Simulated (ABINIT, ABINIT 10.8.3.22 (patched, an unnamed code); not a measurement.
# BP (F-43m): one start, several treatments of the self-energy

Wanted: the gap of BP (F-43m) under several approximations, with cost.

Program: ABINIT 10.8.3.22 (patched build). Level of theory: PBE and many-body steps on it, plane waves. Results are calculated unless marked as measured.

Report form: the programs' logs are mostly left out.

## (1) The structure

The structure is cubic, space group F-43m (No. 216). Conventional cell: a = 4.538 Å, b = 4.538 Å, c = 4.538 Å, α = 90.00°, β = 90.00°, γ = 90.00°. Nearest to B lie 4 P at 1.97 Å. Nearest to P lie 4 B at 1.97 Å. Farther neighbours are not listed.

The cell and positions come from the Crystallography Open Database and are kept as given unless a step says otherwise.

## (2) Empty states on the mesh, 6×6×6 mesh, 61 bands

This step: ABINIT 10.8.3.22 (patched build); DFT, PBE, plane waves, norm-conserving pseudopotentials.

The sums over transitions need many empty states on a uniform mesh; this step solves for them.

Input file run.abi:

```
acell 3*1.0 Angstrom
rprim 
  0.000000000000 2.269000000000 2.269000000000
  2.269000000000 0.000000000000 2.269000000000
  2.269000000000 2.269000000000 0.000000000000
ntypat 2
znucl 5 15
natom 2
typat 1 2
xred 
  0.000000000000 0.000000000000 0.000000000000
  0.250000000000 0.250000000000 0.250000000000
pp_dirpath "pseudos"
pseudos "B.upf, P.upf"
ecut 34
ngkpt 6 6 6
nshiftk 1
shiftk 0 0 0
kptopt 1
chksymbreak 0
iscf -2
irdden 1
istwfk *1
nband 61
nbdbuf 4
tolwfr 1e-09
nstep 60
prtvol 0
indata_prefix "in"
outdata_prefix "out"
tmpdata_prefix "tmp"
```

Run with:

```bash
abinit run.abi > log
```

It took 21 s on 1 MPI rank of Arm Neoverse V2, shared host; peak memory 0.08 GiB.

This step gave:

```
gap                                                           : 1.347 eV
k of the valence top                                          : 0, 0, 0
k of the conduction bottom                                    : 0.5, 0.5, 0
least direct gap                                              : 3.407 eV
k points computed                                             : 16
lowest point of the top converged band, above the valence top : 75.1663 eV
```

On this mesh the gap is 1.347 eV.

The density comes from a self-consistent run that is not shown.

## (3) Screening, 6×6×6 mesh, 25 bands, screening to 114.3 eV

The RPA dielectric matrix is built and inverted for each q.

This step: RPA screening on PBE, plane waves, norm-conserving pseudopotentials.

run.abi: that of step 2 with these lines changed.

```diff
@@ -20,10 +20,11 @@
 chksymbreak 0
-iscf -2
-irdden 1
 istwfk *1
-nband 61
-nbdbuf 4
-tolwfr 1e-09
-nstep 60
-prtvol 0
+occopt 1
+irdwfk 1
+optdriver 3
+nband 25
+ecuteps 4.2
+inclvkb 2
+awtr 1
+symchi 1
 indata_prefix "in"
```

Run with:

```bash
abinit run.abi > log
```

Run time: 16 s. Hardware: 1 MPI rank; peak memory 0.16 GiB.

Numbers from this step:

- ε∞ with local fields, on this mesh, along the program's q direction: 9.727
- the same without local fields: 10.64
- plasma frequency: 21.73 eV
- plane waves in the screening matrix: 59

Local fields lower ε∞ by 9 %.

## (4) G0W0, Godby-Needs plasmon pole

The self-energy is evaluated for the states that the input lists, and the levels follow from it, in one-shot runs by the linearised quasiparticle equation.

This step: G0W0 on PBE, plane waves, norm-conserving pseudopotentials.

run.abi: that of step 3 with these lines changed.

```diff
@@ -23,8 +23,17 @@
 irdwfk 1
-optdriver 3
+optdriver 4
 nband 25
+gwcalctyp 0
+ecutsigx 34
+symsigma 1
+nkptgw 2
+kptgw 
+  0.0000000000 0.0000000000 0.0000000000
+  0.5000000000 0.5000000000 0.0000000000
+bdgw 
+  2 7
+  3 6
 ecuteps 4.2
-inclvkb 2
-awtr 1
-symchi 1
+irdscr 1
+ppmodel 1
 indata_prefix "in"
```

Run with:

```bash
abinit run.abi > log
```

Wall time 2.9 s (1 MPI rank); peak memory 0.16 GiB.

This step gave:

```
G0W0 gap on the points computed              : 1.926 eV
starting gap on the mesh                     : 1.347 eV
k of the valence top                         : 0, 0, 0
k of the conduction bottom                   : 0.5, 0.5, 0
Z at the valence top                         : 0.797
Z at the conduction bottom                   : 0.809
least direct G0W0 gap on the computed points : 4.234 eV
```

The gap on the mesh goes from 1.35 eV to 1.93 eV, a correction of +0.58 eV.

## (5) G0W0, Engel-Farid plasmon pole

run.abi: that of step 4 with these lines changed.

```diff
@@ -37,3 +37,3 @@
 irdscr 1
-ppmodel 1
+ppmodel 4
 indata_prefix "in"
```

Run with:

```bash
abinit run.abi > log
```

It took 2.5 s on 1 MPI rank; peak memory 0.16 GiB.

Numbers from this step:

- G0W0 gap on the points computed: 1.945 eV
- starting gap on the mesh: 1.347 eV
- k of the valence top: 0, 0, 0
- k of the conduction bottom: 0.5, 0.5, 0
- Z at the valence top: 0.811
- Z at the conduction bottom: 0.822
- least direct G0W0 gap on the computed points: 4.286 eV

Against G0W0 in ABINIT (6×6×6 mesh, 25 bands, screening to 114.3 eV, Godby-Needs plasmon pole), the gap moves by +0.019 eV.

## (6) G0W0, Hybertsen-Louie plasmon pole

run.abi: that of step 5 with these lines changed.

```diff
@@ -37,3 +37,3 @@
 irdscr 1
-ppmodel 4
+ppmodel 2
 indata_prefix "in"
```

Run with:

```bash
abinit run.abi > log
```

The job ended after 3.2 s (1 MPI rank; peak memory 0.16 GiB).

Numbers from this step:

```yaml
g0w0_gap_on_the_points_computed: 1.926 eV
starting_gap_on_the_mesh: 1.347 eV
k_of_the_valence_top: 0, 0, 0
k_of_the_conduction_bottom: 0.5, 0.5, 0
least_direct_g0w0_gap_on_the_computed_points: 4.288 eV
```

Against G0W0 in ABINIT (6×6×6 mesh, 25 bands, screening to 114.3 eV, Godby-Needs plasmon pole), the gap moves by +0.000 eV.

## (7) One-shot COHSEX

This step: one-shot COHSEX on PBE, plane waves, norm-conserving pseudopotentials.

run.abi: that of step 6 with these lines changed.

```diff
@@ -25,3 +25,3 @@
 nband 25
-gwcalctyp 0
+gwcalctyp 7
 ecutsigx 34
@@ -37,3 +37,2 @@
 irdscr 1
-ppmodel 2
 indata_prefix "in"
```

Run with:

```bash
abinit run.abi > log
```

Elapsed: 1.8 s, on 1 MPI rank; peak memory 0.13 GiB.

Numbers from this step:

- quasiparticle gap on the points computed: 2.467 eV
- starting gap on the mesh: 1.347 eV
- k of the valence top: 0, 0, 0
- k of the conduction bottom: 0.5, 0.5, 0
- least direct quasiparticle gap on the computed points: 4.721 eV

Against G0W0 in ABINIT (6×6×6 mesh, 25 bands, screening to 114.3 eV, Godby-Needs plasmon pole), the gap moves by +0.541 eV.

## (8) One-shot Hartree-Fock

This step: one-shot Hartree-Fock on PBE, plane waves, norm-conserving pseudopotentials.

run.abi: that of step 7 with these lines changed.

```diff
@@ -24,4 +24,4 @@
 optdriver 4
-nband 25
-gwcalctyp 7
+nband 8
+gwcalctyp 5
 ecutsigx 34
@@ -35,4 +35,4 @@
   3 6
-ecuteps 4.2
-irdscr 1
+ixc_sigma 40
+fftgw 31
 indata_prefix "in"
```

Run with:

```bash
abinit run.abi > log
```

Run time: 1.6 s. Hardware: 1 MPI rank; peak memory 0.12 GiB.

Numbers from this step:

```yaml
quasiparticle_gap_on_the_points_computed: 7.399 eV
starting_gap_on_the_mesh: 1.347 eV
k_of_the_valence_top: 0, 0, 0
k_of_the_conduction_bottom: 0.5, 0.5, 0
least_direct_quasiparticle_gap_on_the_computed_points: 9.943 eV
```

Against G0W0 in ABINIT (6×6×6 mesh, 25 bands, screening to 114.3 eV, Godby-Needs plasmon pole), the gap moves by +5.473 eV.

## (9) Screening, 6×6×6 mesh, 25 bands, screening to 114.3 eV

This step: RPA screening on PBE, plane waves, norm-conserving pseudopotentials.

run.abi: that of step 8 with these lines changed.

```diff
@@ -23,16 +23,14 @@
 irdwfk 1
-optdriver 4
-nband 8
-gwcalctyp 5
-ecutsigx 34
-symsigma 1
-nkptgw 2
-kptgw 
-  0.0000000000 0.0000000000 0.0000000000
-  0.5000000000 0.5000000000 0.0000000000
-bdgw 
-  2 7
-  3 6
-ixc_sigma 40
-fftgw 31
+optdriver 3
+nband 25
+ecuteps 4.2
+inclvkb 2
+awtr 1
+symchi 1
+gwcalctyp 2
+nfreqre 16
+freqremax 40 eV
+nfreqim 8
+spmeth 1
+nomegasf 120
 indata_prefix "in"
```

Run with:

```bash
abinit run.abi > log
```

Elapsed: 18 s, on 1 MPI rank; peak memory 0.17 GiB.

This step gave:

| Quantity | Value |
| --- | --- |
| ε∞ with local fields, on this mesh, along the program's q direction | 9.748 |
| the same without local fields | 10.67 |
| plasma frequency | 21.73 eV |
| plane waves in the screening matrix | 59 |

## (10) G0W0, contour deformation

This step: G0W0 on PBE, plane waves, norm-conserving pseudopotentials.

run.abi: that of step 9 with these lines changed.

```diff
@@ -23,14 +23,16 @@
 irdwfk 1
-optdriver 3
+optdriver 4
 nband 25
+gwcalctyp 2
+ecutsigx 34
+symsigma 1
+nkptgw 2
+kptgw 
+  0.0000000000 0.0000000000 0.0000000000
+  0.5000000000 0.5000000000 0.0000000000
+bdgw 
+  2 7
+  3 6
 ecuteps 4.2
-inclvkb 2
-awtr 1
-symchi 1
-gwcalctyp 2
-nfreqre 16
-freqremax 40 eV
-nfreqim 8
-spmeth 1
-nomegasf 120
+irdscr 1
 indata_prefix "in"
```

Run with:

```bash
abinit run.abi > log
```

The job ended after 2.6 s (1 MPI rank; peak memory 0.18 GiB).

Numbers from this step:

```yaml
g0w0_gap_on_the_points_computed: 1.950 eV
starting_gap_on_the_mesh: 1.347 eV
k_of_the_valence_top: 0, 0, 0
k_of_the_conduction_bottom: 0.5, 0.5, 0
least_direct_g0w0_gap_on_the_computed_points: 4.246 eV
```

Against G0W0 in ABINIT (6×6×6 mesh, 25 bands, screening to 114.3 eV, Godby-Needs plasmon pole), the gap moves by +0.024 eV.

## (11) The runs together

Times are wall times on 1 MPI rank of Arm Neoverse V2, shared host, good to a factor of about two. A run's time includes the screening step that it read.

| run | mesh | bands | screening cutoff (eV) | DFT gap (eV) | gap on the mesh (eV) | direct (eV) | ε∞ used | time |
| --- | --- | --- | --- | --- | --- | --- | --- | --- |
| G0W0, Godby-Needs plasmon pole | 6×6×6 | 25 | 114.3 | 1.347 | 1.926 | 4.234 | 9.73 | 19 s |
| G0W0, Engel-Farid plasmon pole | 6×6×6 | 25 | 114.3 | 1.347 | 1.945 | 4.286 | 9.73 | 18 s |
| G0W0, Hybertsen-Louie plasmon pole | 6×6×6 | 25 | 114.3 | 1.347 | 1.926 | 4.288 | 9.73 | 19 s |
| one-shot COHSEX | 6×6×6 | 25 | 114.3 | 1.347 | 2.467 | 4.721 | 9.73 | 18 s |
| one-shot Hartree-Fock | 6×6×6 | - | - | 1.347 | 7.399 | 9.943 | - | 1.6 s |
| G0W0, contour deformation | 6×6×6 | 25 | 114.3 | 1.347 | 1.950 | 4.246 | 9.75 | 21 s |

## (12) Results

| Quantity | Value |
| --- | --- |
| G0W0, Godby-Needs plasmon pole | 1.926 eV |
| G0W0, Engel-Farid plasmon pole | 1.945 eV |
| G0W0, Hybertsen-Louie plasmon pole | 1.926 eV |
| one-shot COHSEX | 2.467 eV |
| one-shot Hartree-Fock | 7.399 eV |
| G0W0, contour deformation | 1.950 eV |
| known limits | not at the basis limit |

What this shows: G0W0, Engel-Farid plasmon pole: +0.019 eV against G0W0, Godby-Needs plasmon pole. G0W0, Hybertsen-Louie plasmon pole: no change against G0W0, Godby-Needs plasmon pole. One-shot COHSEX: +0.541 eV against G0W0, Godby-Needs plasmon pole. One-shot Hartree-Fock: +5.473 eV against G0W0, Godby-Needs plasmon pole. G0W0, contour deformation: +0.024 eV against G0W0, Godby-Needs plasmon pole. Bare exchange alone opens the gap to 7.40 eV; against G0W0, correlation takes back 5.47 eV. Static COHSEX lies above G0W0: it lacks the factor Z and overstates the Coulomb hole of the filled states. Bands and cutoff are finite, so the gap is not at the basis limit. The miss can reach some tenths of an eV and take either sign; the mesh is an error of its own. In the G0W0 runs levels were corrected at 2 k points alone, so a gap called «on the mesh» is the least over those, and an edge elsewhere would be missed. A denser mesh or path gives a starting gap of 1.26 eV: the GW mesh misses a band edge, so its gaps are not the fundamental one.

[Paths, hosts, dates, memory and timing lines, banners, echoed tables and standing remarks are left out of the program output.]

[Logs are printed without paths, hosts, clocks, repeated set-up lines and the standing remarks that a program may print on its own settings, such as how far it seeks lower states.]

[Runs of the session that timed out or met a known fault of the program may be left out.]

[Hosts, paths, dates, database ids (printed as entryN), source tags and the programs' standing remarks are cut or masked in the printed files.]

[G0W0 gaps are taken among the corrected bands and points alone; a level outside them can change the order at an edge.]

[Where the unnamed code stands beside ABINIT at settings called matched, ABINIT's density can come from a denser mesh and the files from another edition; pairs whose starting gaps differed by over 0.03 eV were left out, so agreement reads better than it is.]
